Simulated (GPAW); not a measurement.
Records of electronic-structure calculations.

### How the form of the self-energy moves the gap of KBr (Pm-3m)

Symmetry: Pm-3m, No. 221, cubic system. Conventional cell: a = 4.043 Å, b = 4.043 Å, c = 4.043 Å, α = 90.00°, β = 90.00°, γ = 90.00°. Nearest to K lie 8 Br at 3.50 Å. Nearest to Br lie 8 K at 3.50 Å. Farther neighbours and most contacts between anions are not listed.

```xyz
2
Lattice="4.0435 0.0000 0.0000 0.0000 4.0435 0.0000 0.0000 0.0000 4.0435" Properties=species:S:1:pos:R:3 pbc="T T T"
K     0.0000    0.0000    0.0000
Br    2.0217    2.0217    2.0217
```

```yaml
method: DFT, LDA, plane waves, PAW (and 1 further level or step)
program: GPAW 26.7.0
settings_of_one_run: cutoff 450 eV, GPAW PAW setups 1.2.1 data release, 4×4×4 k-mesh, nbands 160
cost: 4 runs, 2.3 min in all on 4 MPI ranks of Arm Neoverse V2, shared host (the runs of this entry)
notes: The cell and positions are those that the Materials Project relaxed with its own functionals (PBE, PBE+U or r2SCAN), kept fixed. This is not the form that KBr usually takes at ambient conditions. Limits: no spin-orbit coupling. Bands and cutoff are finite, so the gap is not at the basis limit. The miss can reach some tenths of an eV and take either sign; the mesh is an error of its own. The 4×4×4 mesh is coarse for this cell, which bears on the long-range parts of exchange and screening.
g0w0_godby_needs_plasmon_pole: 5.918 eV
g0w0_full_frequency_hilbert_transform: 5.923 eV
g0w0_multipole: 5.885 eV
known_limits: not at the basis limit; no spin-orbit coupling; coarse k mesh
```

G0W0, full frequency, Hilbert transform: +0.005 eV against G0W0, Godby-Needs plasmon pole. G0W0, multipole: −0.033 eV against G0W0, Godby-Needs plasmon pole.

[Paths, hosts, dates, memory and timing lines, banners, echoed tables and standing remarks are left out of the program output.]

[Logs are printed without paths, hosts, clocks, repeated set-up lines and the standing remarks that a program may print on its own settings, such as how far it seeks lower states.]

[Runs of the session that timed out or met a known fault of the program may be left out.]

[Hosts, paths, dates, database ids (printed as entryN), source tags and the programs' standing remarks are cut or masked in the printed files.]
